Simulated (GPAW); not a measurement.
# Core-hole calculation of the O K edge in CrCuO2 (R-3m), part 2 of 3

Aim: the dependence of the O K near-edge features of CrCuO2 (R-3m) on volume.

GPAW 26.7.0; X-ray absorption from dipole matrix elements to empty bands, plane-wave PAW LDA+U.

So far. Step 2 (Ground state of the crystal): The mesh shows a gap of 2.08 eV, so the hole is first treated in a charged cell, without the excited electron.

## Step 4: Spectrum with FCH, O atom 3

The holes are 5.9 Å apart. In GPAW the data set carries the hole's charge, so charge=0 means a charged cell and charge=-1 a neutral one. The excited electron is left out and a uniform background balances the charge. After the field has converged, empty bands are computed with the density fixed and the dipole matrix elements are summed.

The absorber has 1 Cu at 1.85 Å and 3 Cr at 1.99 Å (distorted tetrahedral, site symmetry 3m).

Input file xas.py:

```python
import numpy as np
from ase import Atoms
from ase.parallel import parprint, paropen
from gpaw import GPAW, PW, FermiDirac, Mixer, MixerDif, setup_paths
from gpaw.test import gen
setup_paths.insert(0, '.')
gen('O', name='fch1s', xcname='LDA', corehole=(1, 0, 1), write_xml=True)
from gpaw.mpi import world
world.barrier()

atoms = Atoms('Cu4Cr4O8',
    cell=[[-2.9734, 5.15007987, 0],
     [-2.9734, -5.15007987, 0],
     [0, 3.43338658, 5.7]],
    scaled_positions=[[0, 0, 0],
     [0, 0.5, 0],
     [0.5, 0.5, 0],
     [0.5, 0, 0],
     [0.5, 0.5, 0.5],
     [0.5, 0, 0.5],
     [0, 0, 0.5],
     [0, 0.5, 0.5],
     [0.10792, 0.89208, 0.67624],
     [0.10792, 0.39208, 0.67624],
     [0.60792, 0.39208, 0.67624],
     [0.60792, 0.89208, 0.67624],
     [0.89208, 0.10792, 0.32376],
     [0.89208, 0.60792, 0.32376],
     [0.39208, 0.60792, 0.32376],
     [0.39208, 0.10792, 0.32376]],
    magmoms=[1.0, 1.0, 1.0, 1.0, -3.0, -3.0, -3.0, -3.0, 0.0, 0.0, 0.0, 0.0, 0.0, 0.0, 0.0, 0.0],
    pbc=True)
atoms.calc = calc = GPAW(legacy_gpaw=True, mode=PW(500), xc='LDA', setups={'Cr': ':d,3.7', 'Cu': ':d,5', 8: 'fch1s'},
    kpts={'size': (3, 3, 3), 'gamma': True}, occupations=FermiDirac(0.02),
    charge=0, mixer=MixerDif(0.05, 8, 50), maxiter=150,
    convergence={'density': 0.0001}, txt='scf.txt')
energy = atoms.get_potential_energy() + calc.get_reference_energy()
ef = calc.get_fermi_level()
out = dict(energy=energy, fermi=ef, forces=atoms.get_forces().tolist(), magmoms=atoms.get_magnetic_moments().tolist())
parprint(f'all-electron energy {energy:.4f} eV, Fermi level {ef:.4f} eV')
ev = np.array([[calc.get_eigenvalues(k, s) for k in range(len(calc.get_ibz_k_points()))] for s in range(calc.get_number_of_spins())])
out['homo'], out['lumo'], out['counts'] = ev[ev < ef].max(), ev[ev > ef].min(), sorted(set((ev < ef).sum((0, 2)).tolist()))
out['filled'] = (ev[:, 0] < ef).sum(1).tolist()

from ase.units import Ha
from gpaw.xas import dipole_matrix_elements
nb = int(calc.get_number_of_electrons() / 2) + 127
top, nb = nb, nb + 8 + nb // 12
nscf = calc.fixed_density(kpts={'size': (3, 3, 3), 'gamma': True}, nbands=nb,
    convergence={'bands': top, 'eigenstates': 1e-5}, maxiter=60, txt='nscf.txt')
cell = atoms.cell.array
ops = [cell.T @ U.T @ np.linalg.inv(cell.T) for U in nscf.wfs.kd.symmetry.op_scc]
filled = [52, 64]  # bands filled in the ground state, by spin
E = np.arange(-6, 34, 0.1)
fwhm = np.interp(E, [4, 25], [0.9, 3.5])
Y, X, zero, highest = 0, 0, 1e9, 1e9
for spin in range(nscf.get_number_of_spins()):
    wfs = nscf.wfs
    A = dipole_matrix_elements(wfs.setups[8])
    eps = np.zeros((wfs.kd.nibzkpts, nb))
    d = np.zeros((3, A.shape[1], wfs.kd.nibzkpts, nb), complex)
    for kpt in wfs.kpt_u:
        if kpt.s == spin and 8 in kpt.P_ani:
            eps[kpt.k] = kpt.eps_n * Ha
            d[:, :, kpt.k] = (kpt.weight * wfs.nspins / 2) ** 0.5 * np.inner(A, kpt.P_ani[8])
    world.sum(eps)
    world.sum(d)
    T = np.einsum('amkn,bmkn->abkn', d, d.conj()).real
    T = sum(np.einsum('ai,ijkn,bj->abkn', R, T, R) for R in ops) / len(ops)
    empty = np.ones_like(eps, bool) & (np.arange(nb) >= filled[spin])
    zero, highest = min(zero, eps[empty].min()), min(highest, eps[:, top - 1].min())
    lines = [(eps, T, empty)] if spin == 0 else lines + [(eps, T, empty)]
for eps, T, empty in lines:
    f = np.einsum('aakn->akn', T).reshape(3, -1)
    x = eps.ravel() - zero
    w = np.interp(x, E, fwhm) / 2.35482
    g = np.exp(-0.5 * ((E[:, None] - x) / w) ** 2) / (w * (2 * np.pi) ** 0.5)
    Y = Y + (f * empty.ravel()) @ g.T
    X = X + (f * ~empty.ravel()) @ g.T
out.update(E=E.round(2).tolist(), xas=Y.tolist(), xes=X.tolist(), zero=zero, valid=highest - zero, nk=len(eps), nb=nb)
for i in range(0, len(E), 10):
    parprint(f'{E[i]:7.2f}', *(f'{v:10.3e}' for v in Y[:, i]))
import json
with paropen('out.json', 'w') as f:
    json.dump(out, f)
```

Run with:

```bash
$ OMP_NUM_THREADS=1 mpirun -n 2 gpaw python xas.py
```

Numbers of over 12 decimals in the logs are rounded to 6 here.

Output:

```text
Input parameters:
  convergence: {density: 0.0001}
  kpts: {gamma: True,
         size: (3, 3, 3)}
  maxiter: 150
  mixer: {backend: pulay,
          beta: 0.05,
          method: difference,
          nmaxold: 8,
          weight: 50}
  mode: {ecut: 500.0,
         name: pw}
  occupations: {fixmagmom: False,
                name: fermi-dirac,
                width: 0.02}
  setups: {8: fch1s,
           Cr: :d,3.7,
           Cu: :d,5}

Initialize ...

[... PAW data sets ...]

Reference energy: -309583.719458  # eV

Spin-polarized calculation.
Initial magnetic moment: -8.000000

[... convergence settings ...]
Symmetries present (total): 2
  [... symmetry matrices ...]

27 k-points: 3 x 3 x 3 Monkhorst-Pack grid
10 k-points in the irreducible part of the Brillouin zone
       k-points in crystal coordinates                weights
   0:     0.00000000    0.00000000    0.00000000          1/27
   1:     0.00000000    0.00000000    0.33333333          2/27
   2:     0.33333333   -0.33333333   -0.33333333          2/27
   3:     0.33333333   -0.33333333    0.00000000          2/27
   4:     0.33333333   -0.33333333    0.33333333          2/27
   5:     0.33333333    0.00000000   -0.33333333          4/27
   6:     0.33333333    0.00000000    0.00000000          4/27
   7:     0.33333333    0.00000000    0.33333333          4/27
   8:     0.33333333    0.33333333    0.00000000          2/27
   9:     0.33333333    0.33333333    0.33333333          4/27

Wave functions: Plane wave expansion
  Cutoff energy: 500.000 eV
  Number of coefficients (min, max): 4404, 4444
  Pulay-stress correction: 0.000000 eV/Ang^3 (de/decut=0.000000)
  Using FFTW library
  Wavefunction extrapolation:
    Improved wavefunction reuse through dual PAW basis

Occupation numbers: Fermi-Dirac:
  width: 0.0200  # eV

Eigensolver
   Davidson(niter=2)

Densities:
  Coarse grid: 32*32*35 grid
  Fine grid: 64*64*70 grid
  Total Charge: 1.000000

Density mixing:
  Method: difference
  Backend: pulay
  Linear mixing parameter: 0.05
  old densities: 8
  Width of damping distribution: 1.1
  Damping of long wavelength oscillations: 50

[... Hamiltonian set-up ...]
Number of atoms: 16
Number of atomic orbitals: 104
Number of bands in calculation: 79
Number of valence electrons: 116
Bands to converge: occupied

... initialized

Initializing position-dependent things.

Density initialized from atomic densities
Creating initial wave functions:
  79 bands from LCAO basis set

              O
         O     O O Cr
             Cr      Cr
          OO      O
            O   Cr
                  Cu

            Cu      Cu
               Cu

Atomic positions and initial magnetic moments

Positions:
   0 Cu     0.000000    0.000000    0.000000    ( 0.0000,  0.0000,  1.0000)
   1 Cu    -1.486700   -2.575040    0.000000    ( 0.0000,  0.0000,  1.0000)
   2 Cu    -2.973400    0.000000    0.000000    ( 0.0000,  0.0000,  1.0000)
   3 Cu    -1.486700    2.575040    0.000000    ( 0.0000,  0.0000,  1.0000)
   4 Cr    -2.973400    1.716693    2.850000    ( 0.0000,  0.0000, -3.0000)
   5 Cr    -1.486700    4.291733    2.850000    ( 0.0000,  0.0000, -3.0000)
   6 Cr     0.000000    1.716693    2.850000    ( 0.0000,  0.0000, -3.0000)
[...]
13 O     -4.460100    2.575040    1.845432    ( 0.0000,  0.0000,  0.0000)
  14 O     -2.973400   -0.000000    1.845432    ( 0.0000,  0.0000,  0.0000)
  15 O     -1.486700    2.575040    1.845432    ( 0.0000,  0.0000,  0.0000)

Unit cell:
           periodic     x           y           z      points  spacing
  1. axis:    yes   -2.973400    5.150080    0.000000    32     0.1541
  2. axis:    yes   -2.973400   -5.150080    0.000000    32     0.1541
  3. axis:    yes    0.000000    3.433387    5.700000    35     0.1629

  Lengths:   5.946800   5.946800   6.654182
  Angles:  116.541556  63.458444 120.000000

[...]
iter:  48  -153.007666c  -7.15  -5.16c   -12.0000
iter:  49  -153.007666c  -7.98c -5.25c   -12.0000

Converged after 49 iterations.

Dipole moment: (0.000000, -0.014460, 0.174944) |e|*Ang

Total magnetic moment: (0.000000, 0.000000, -12.000000)
Local magnetic moments:
   0 Cu ( 0.000000,  0.000000, -0.005956)
   1 Cu ( 0.000000,  0.000000, -0.001456)
   2 Cu ( 0.000000,  0.000000, -0.001488)
   3 Cu ( 0.000000,  0.000000, -0.001456)
   4 Cr ( 0.000000,  0.000000, -2.865214)
   5 Cr ( 0.000000,  0.000000, -2.866619)
   6 Cr ( 0.000000,  0.000000, -2.866586)
   7 Cr ( 0.000000,  0.000000, -2.866619)
   8 O  ( 0.000000,  0.000000, -0.159211)
   9 O  ( 0.000000,  0.000000,  0.025897)
  10 O  ( 0.000000,  0.000000,  0.025893)
  11 O  ( 0.000000,  0.000000,  0.025897)
  12 O  ( 0.000000,  0.000000,  0.061901)
  13 O  ( 0.000000,  0.000000,  0.029056)
  14 O  ( 0.000000,  0.000000,  0.029061)
  15 O  ( 0.000000,  0.000000,  0.029056)

Energy contributions relative to reference atoms: (reference = -309583.719458)

Kinetic:        +54.914931
Potential:      -95.034947
External:        +0.000000
XC:            -113.441836
Entropy (-ST):   -0.000000
Local:           +0.554186
SIC:             +0.000000
--------------------------
Free energy:   -153.007666
Extrapolated:  -153.007666

Spin contamination: 0.759543 electrons
Showing only first 2 kpts
                      Up                     Down
 Kpt  Band  Eigenvalues  Occupancy  Eigenvalues  Occupancy
  0    56      9.32231    0.00000      3.79747    1.00000
  0    57      9.32246    0.00000      3.87036    1.00000
  0    58      9.33511    0.00000      4.00348    1.00000
  0    59      9.33538    0.00000      4.00515    1.00000

  1    56      9.26081    0.00000      4.04776    1.00000
  1    57      9.26087    0.00000      4.04838    1.00000
  1    58      9.60289    0.00000      4.08332    1.00000
  1    59      9.60294    0.00000      4.50987    1.00000

Fermi level: 6.22352

Gap: 1.797 eV
Transition (v -> c):
  (s=1, k=0, n=63, [0.00, 0.00, 0.00]) -> (s=1, k=6, n=64, [0.33, 0.00, 0.00])
Direct/indirect transitions are different
Direct gap: 1.871 eV
Transition at: (s=1, k=6, n=63, [0.33, 0.00, 0.00])

Forces in eV/Ang:
  0 Cu    0.00000   -0.00039    1.44483
  1 Cu   -0.00470    0.00259    0.00569
  2 Cu    0.00000   -0.00536    0.00569
  3 Cu    0.00470    0.00259    0.00569
  4 Cr    0.00000   -0.00013   -0.11354
  5 Cr   -1.51691    0.87462   -1.12274
  6 Cr    0.00000   -1.75271   -1.11868
[...]
13 O    -0.27878    0.16595    0.15106
 14 O     0.00000   -0.31832    0.15026
 15 O     0.27878    0.16595    0.15106
Scalar-relativistic atomic LDA calculation for O (Oxygen, Z=8)
Core hole in 1s state (1s occupation: 1.0)
300 radial gridpoints.
|------------------------------------------------|
|------------------------------------------------|
[... the atom generator's iteration count ...]

Energy contributions:
-------------------------
Kinetic:      +54.046737
XC:            -5.876031
Potential:   -102.458324
-------------------------
Total:        -54.287618

state      eigenvalue         ekin         rmax
-----------------------------------------------
1s^1.0 :   -21.731873    30.611423        0.127
2s^2.0 :    -1.594915     4.066245        0.801
2p^4.0 :    -1.067100     3.825706        0.682
-----------------------------------------------
(units: Bohr and Hartree)

Generating PAW setup
Kinetic energy of the core from tauc = 30.636371
Cutoffs:
rc(s)=1.300
rc(p)=1.130
rc(d)=1.170
rc(vbar)=1.300
rc(comp)=1.260
rc(nct)=1.300

Kinetic energy of the core states: 30.611423
Charge: 1.0
Core electrons: 1.0
Valence electrons: 6.0
Pseudo-core charge: 0.000198
Shape function alpha=6.299
Pseudo-electron charge 5.280306
state    eigenvalue         norm
--------------------------------
2s(2) :    -1.594915     1.065643
*s    :    -0.594915
2p(4) :    -1.067100     0.787205
*p    :    -0.067100
*d    :     0.000000
--------------------------------

Diagonalizing with gridspacing h=0.050

state   all-electron     PAW
-------------------------------
2s:      -1.594915    -1.596334
2p:      -1.067100    -1.073375
*d:                   -0.060686
*f:                   -0.013559
-------------------------------
all-electron energy -309736.7271 eV, Fermi level 6.2235 eV
  -6.00  1.663e-60  1.525e-60  5.200e-60
  -5.00  4.704e-44  4.408e-44  1.238e-43
  -4.00  1.624e-30  1.552e-30  3.307e-30
  -3.00  6.934e-20  6.724e-20  1.038e-19
  -2.00  3.647e-12  3.569e-12  4.107e-12
  -1.00  2.495e-07  2.458e-07  2.369e-07
  -0.00  4.349e-05  4.319e-05  5.330e-05
[...]
31.00  1.442e-04  1.442e-04  9.262e-05
  32.00  1.481e-04  1.481e-04  9.149e-05
  33.00  1.522e-04  1.522e-04  9.166e-05
```

Elapsed: 9 min, on 2 MPI ranks of Arm Neoverse V1, shared host; peak memory 0.85 GiB.

The O K spectrum, O atom 3, full core hole (charged cell) (energy from the lowest empty level; intensity scaled to a mean of 1 over the first 20 eV; polarised curves are means over the symmetry-equivalent atoms):

```
E (eV)  isotropic  ε ⊥ c  ε ∥ c
 -2.00       0.00   0.00   0.00
 -1.25       0.00   0.00   0.00
 -0.50       0.04   0.05   0.04
  0.25       0.71   0.63   0.86
  1.00       1.85   1.71   2.15
  1.75       1.41   1.16   1.92
  2.50       1.53   1.49   1.61
  3.25       1.32   1.39   1.17
  4.00       0.60   0.58   0.65
  4.75       0.29   0.25   0.37
  5.50       0.47   0.39   0.63
  6.25       0.59   0.52   0.71
  7.00       0.66   0.67   0.66
  7.75       1.07   1.03   1.15
  8.50       1.42   1.50   1.28
  9.25       1.60   1.71   1.39
 10.00       1.79   1.87   1.63
 10.75       1.76   1.82   1.64
 11.50       1.50   1.50   1.50
 12.25       1.22   1.15   1.34
 13.00       0.93   0.85   1.11
 13.75       0.66   0.60   0.79
 14.50       0.48   0.43   0.56
 15.25       0.44   0.38   0.56
 16.00       0.56   0.45   0.79
 16.75       0.77   0.60   1.12
 17.50       0.90   0.70   1.29
 18.25       0.86   0.69   1.20
 19.00       0.74   0.63   0.96
 19.75       0.62   0.58   0.70
 20.50       0.52   0.52   0.50
 21.25       0.42   0.45   0.37
 22.00       0.35   0.37   0.31
 22.75       0.33   0.35   0.31
 23.50       0.37   0.37   0.36
 24.25       0.44   0.45   0.44
 25.00       0.53   0.54   0.50
 25.75       0.60   0.63   0.54
 26.50       0.67   0.72   0.56
 27.25       0.73   0.80   0.57
 28.00       0.78   0.88   0.59
 28.75       0.83   0.94   0.61
 29.50       0.87   0.99   0.64
 30.25       0.91   1.03   0.67
 31.00       0.94   1.06   0.68
```

Main maxima below 24 eV (height): 1.0 eV (1.85), 2.3 eV (1.57), 10.3 eV (1.82) and 17.7 eV (0.90). A K edge sees empty p states; the first features are O p mixed into the empty d states of the Cr neighbours, and the broad ones above probably into the cations' higher empty bands.

The hole costs E(hole) − E(ground) = 518.93 eV, and the lowest empty level of the hole cell on the spectrum's mesh lies at 7.40 eV, which puts the zero at 526.33 eV. The functional and the charged cell's background leave an error in such absolute values: in the free atom LDA prices this hole 4.1 eV below PBE (computed apart), and PBE is itself good to a few eV.

## Step 5: Supercell without a hole, the energy reference

The cell changes for the next run, so it gets a reference energy of its own.

The cell differs from the one that the last finished run ended in (a 5.947 → 5.763 Å, b 5.947 → 5.763 Å, c 6.654 → 6.448 Å).

Input file scf.py:

```python
import numpy as np
from ase import Atoms
from ase.parallel import parprint, paropen
from gpaw import GPAW, PW, FermiDirac, Mixer, MixerDif, setup_paths
from gpaw.test import gen
setup_paths.insert(0, '.')
gen('O', name='nch1s', xcname='LDA', corehole=(1, 0, 0), write_xml=True)
from gpaw.mpi import world
world.barrier()

atoms = Atoms('Cu4Cr4O8',
    cell=[[-2.88137954, 4.99069576, 0],
     [-2.88137954, -4.99069576, 0],
     [0, 3.3271305, 5.52359702]],
    scaled_positions=[[0, 0, 0],
     [0, 0.5, 0],
     [0.5, 0.5, 0],
     [0.5, 0, 0],
     [0.5, 0.5, 0.5],
     [0.5, 0, 0.5],
     [0, 0, 0.5],
     [0, 0.5, 0.5],
     [0.10792, 0.89208, 0.67624],
     [0.10792, 0.39208, 0.67624],
     [0.60792, 0.39208, 0.67624],
     [0.60792, 0.89208, 0.67624],
     [0.89208, 0.10792, 0.32376],
     [0.89208, 0.60792, 0.32376],
     [0.39208, 0.60792, 0.32376],
     [0.39208, 0.10792, 0.32376]],
    magmoms=[1.0, 1.0, 1.0, 1.0, -3.0, -3.0, -3.0, -3.0, 0.0, 0.0, 0.0, 0.0, 0.0, 0.0, 0.0, 0.0],
    pbc=True)
atoms.calc = calc = GPAW(legacy_gpaw=True, mode=PW(500), xc='LDA', setups={'Cr': ':d,3.7', 'Cu': ':d,5', 8: 'nch1s'},
    kpts={'size': (3, 3, 3), 'gamma': True}, occupations=FermiDirac(0.02),
    charge=0, mixer=MixerDif(0.05, 8, 50), maxiter=150,
    convergence={'density': 0.0001}, txt='scf.txt')
energy = atoms.get_potential_energy() + calc.get_reference_energy()
ef = calc.get_fermi_level()
out = dict(energy=energy, fermi=ef, forces=atoms.get_forces().tolist(), magmoms=atoms.get_magnetic_moments().tolist())
parprint(f'all-electron energy {energy:.4f} eV, Fermi level {ef:.4f} eV')
ev = np.array([[calc.get_eigenvalues(k, s) for k in range(len(calc.get_ibz_k_points()))] for s in range(calc.get_number_of_spins())])
out['homo'], out['lumo'], out['counts'] = ev[ev < ef].max(), ev[ev > ef].min(), sorted(set((ev < ef).sum((0, 2)).tolist()))
out['filled'] = (ev[:, 0] < ef).sum(1).tolist()
import json
with paropen('out.json', 'w') as f:
    json.dump(out, f)
```

Run with:

```bash
$ OMP_NUM_THREADS=1 mpirun -n 2 gpaw python scf.py
```

Output:

```text
Input parameters:
  convergence: {density: 0.0001}
  kpts: {gamma: True,
         size: (3, 3, 3)}
  maxiter: 150
  mixer: {backend: pulay,
          beta: 0.05,
          method: difference,
          nmaxold: 8,
          weight: 50}
  mode: {ecut: 500.0,
         name: pw}
  occupations: {fixmagmom: False,
                name: fermi-dirac,
                width: 0.02}
  setups: {8: nch1s,
           Cr: :d,3.7,
[...]
2s(2) :    -0.872866     1.079797
*s    :     0.127134
2p(4) :    -0.337925     0.876472
*p    :     0.662075
*d    :     0.000000
--------------------------------

Diagonalizing with gridspacing h=0.050

state   all-electron     PAW
-------------------------------
2s:      -0.872866    -0.873954
2p:      -0.337925    -0.341740
*d:                    0.050276
*f:                    0.077289
-------------------------------
all-electron energy -310255.0292 eV, Fermi level 7.2960 eV
[key lines of the parts left out:]
Converged after 35 iterations.
Dipole moment: (-0.000000, 0.000000, 0.000000) |e|*Ang
Free energy:   -120.643063
Fermi level: 7.29601
```

Elapsed: 4.1 min, on 2 MPI ranks; peak memory 0.52 GiB.

Reference energy: -310255.029 eV with the cores included.

## Step 6: Spectrum with FCH, O atom 3

Shorter bonds are expected to push antibonding states and scattering resonances up, and longer ones down; the cell is scaled to test that.

Changed against the first core-hole run: volume scale from 1 to 0.91.

Changes to xas.py since step 4:

```diff
@@ -11,5 +11,5 @@
 atoms = Atoms('Cu4Cr4O8',
-    cell=[[-2.9734, 5.15007987, 0],
-     [-2.9734, -5.15007987, 0],
-     [0, 3.43338658, 5.7]],
+    cell=[[-2.88137954, 4.99069576, 0],
+     [-2.88137954, -4.99069576, 0],
+     [0, 3.3271305, 5.52359702]],
     scaled_positions=[[0, 0, 0],
@@ -46,3 +46,3 @@
 from gpaw.xas import dipole_matrix_elements
-nb = int(calc.get_number_of_electrons() / 2) + 127
+nb = int(calc.get_number_of_electrons() / 2) + 117
 top, nb = nb, nb + 8 + nb // 12
```

Run with:

```bash
$ OMP_NUM_THREADS=1 mpirun -n 2 gpaw python xas.py
```

Output:

```text
Input parameters:
  convergence: {density: 0.0001}
  kpts: {gamma: True,
         size: (3, 3, 3)}
  maxiter: 150
  mixer: {backend: pulay,
          beta: 0.05,
          method: difference,
          nmaxold: 8,
          weight: 50}
  mode: {ecut: 500.0,
         name: pw}
  occupations: {fixmagmom: False,
                name: fermi-dirac,
                width: 0.02}
  setups: {8: fch1s,
           Cr: :d,3.7,
[...]
2s:      -1.594915    -1.596334
2p:      -1.067100    -1.073375
*d:                   -0.060686
*f:                   -0.013559
-------------------------------
all-electron energy -309737.0730 eV, Fermi level 7.4755 eV
  -6.00  1.281e-60  1.184e-60  7.261e-60
  -5.00  3.757e-44  3.545e-44  1.727e-43
  -4.00  1.353e-30  1.300e-30  4.601e-30
  -3.00  6.017e-20  5.854e-20  1.437e-19
[...]
32.00  1.314e-04  1.314e-04  9.256e-05
  33.00  1.365e-04  1.365e-04  9.118e-05
[key lines of the parts left out:]
Converged after 38 iterations.
Dipole moment: (0.000000, -0.044997, 0.164708) |e|*Ang
Free energy:   -153.353558
Fermi level: 7.47550
```

The job ended after 7.9 min (2 MPI ranks; peak memory 0.79 GiB).

```
E (eV)  first run  this run
  -2.0       0.00      0.00
  -1.0       0.00      0.00
   0.0       0.34      0.36
   1.0       1.85      2.04
   2.0       1.49      1.60
   3.0       1.36      1.18
   4.0       0.60      0.72
   5.0       0.33      0.29
   6.0       0.58      0.55
   7.0       0.66      0.50
   8.0       1.22      1.04
   9.0       1.54      1.41
  10.0       1.79      1.61
  11.0       1.69      1.66
  12.0       1.31      1.43
  13.0       0.93      1.17
  14.0       0.58      0.81
  15.0       0.43      0.51
  16.0       0.56      0.42
  17.0       0.83      0.61
  18.0       0.89      0.86
  19.0       0.74      0.89
  20.0       0.58      0.75
  21.0       0.45      0.59
  22.0       0.35      0.45
  23.0       0.34      0.34
  24.0       0.42      0.32
  25.0       0.53      0.40
  26.0       0.62      0.50
  27.0       0.71      0.59
  28.0       0.78      0.66
  29.0       0.84      0.73
  30.0       0.90      0.78
```

Against the first run the r.m.s. difference is 15 %. The highest intensity below 16 eV goes from 1.0 eV (1.85) to 1.1 eV (2.07).

The photon energy of the zero moves by +0.55 eV.

(Continued in part 3 of 3.)

[Banner, clock and machine lines of the logs are left out without a mark of their own.]

[Logs are printed without paths, hosts, clocks, repeated set-up lines and the standing remarks that a program may print on its own settings, such as how far it seeks lower states.]

[Hosts, paths, dates, database ids (printed as entryN), source tags and the programs' standing remarks are cut or masked in the printed files.]

[Lists of maxima count a maximum above −3 eV only where it reaches 4 % of the highest in the window and stands out from its surroundings by 2 % of it (1.5 % where it reaches 55 %); shoulders and weaker maxima are passed over, and of the rest the first, up to two pre-edge ones and the few strongest are named.]
